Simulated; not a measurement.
System: MgH2 (P4_2/mnm).

The structure is tetragonal, space group P4_2/mnm (No. 136). Conventional cell: a = 4.517 Å, b = 4.517 Å, c = 3.021 Å, α = 90.00°, β = 90.00°, γ = 90.00°. Nearest to Mg lie 6 H at 1.95 Å. H has 3 Mg at 1.95 Å nearest. Farther neighbours are not listed.

```yaml
crystal:
  lattice:
    - [4.51680, 0.00000, 0.00000]
    - [0.00000, 4.51680, 0.00000]
    - [0.00000, 0.00000, 3.02050]
  atoms:
    - { symbol: Mg, position: [0.00000, 0.00000, 0.00000] }
    - { symbol: Mg, position: [0.50000, 0.50000, 0.50000] }
    - { symbol: H, position: [0.30600, 0.30600, 0.00000] }
    - { symbol: H, position: [0.19400, 0.80600, 0.50000] }
    - { symbol: H, position: [0.69400, 0.69400, 0.00000] }
    - { symbol: H, position: [0.80600, 0.19400, 0.50000] }
```

The cell and positions come from the Crystallography Open Database and are kept as given unless a step says otherwise. PAW set soft_2, made with PBE.

Gaps computed with an electronic-structure code without a self-energy: LDA 3.35 eV, PBE 3.72 eV, HSE06 4.81 eV, PBE0 5.54 eV and DDH-PBE0 5.55 eV. The mean ε∞ by PBE perturbation theory is 3.97.

**Question.** Estimate the G0W0@PBE gap with 4×4×6 mesh, 395 empty bands, screening to 200 eV, default PAW files.

About 5.99 eV: on its mesh the run moves the gap from 3.91 eV by +2.08 eV. Among the scalar-relativistic levels given, DDH-PBE0 is nearest (−0.44 eV). One-shot corrections scale roughly with one over ε∞, here 0.25. Bands and cutoff are finite, so the gap is not at the basis limit. The miss can reach some tenths of an eV and take either sign; the mesh is an error of its own.

Measured cost of this study's runs, whether or not they are used above (MgH2, 6 atoms, cutoff 420 eV), all on 1 × NVIDIA H100 80GB HBM3 (shared by up to 6 runs) with 3 threads of AMD EPYC 7R13 (Zen 3), shared host:

| run | level | k-mesh | empty bands | screening cutoff | frequencies | wall time |
| --- | --- | --- | --- | --- | --- | --- |
| SCF and bands | PBE | 6×6×8 | – | – | – | 6.3 s |
| G0W0 | PBE | 4×4×6 | 395 | 200 eV | contour deformation | 29 s |
| SCF and bands | HSE06 | 4×4×6 | – | – | – | 15 s |
| dielectric response | PBE | 6×6×8 | – | – | – | 18 s |
| SCF and bands | PBE0 | 4×4×6 | – | – | – | 11 s |
| SCF and bands | LDA | 6×6×8 | – | – | – | 3.7 s |
| SCF and bands | dielectric-dependent PBE0 | 4×4×6 | – | – | – | 28 s |

[Paths, hosts, dates, memory and timing lines, banners, echoed tables and standing remarks are left out of the program output.]

[Logs are printed without paths, hosts, clocks, repeated set-up lines and the standing remarks that a program may print on its own settings, such as how far it seeks lower states.]

[Runs of the session that timed out or met a known fault of the program may be left out.]

[Cells called generated may have been cut or substituted from an entry of the Crystallography Open Database or the Materials Project.]

[Hosts, paths, dates, database ids (printed as entryN), source tags and the programs' standing remarks are cut or masked in the printed files.]
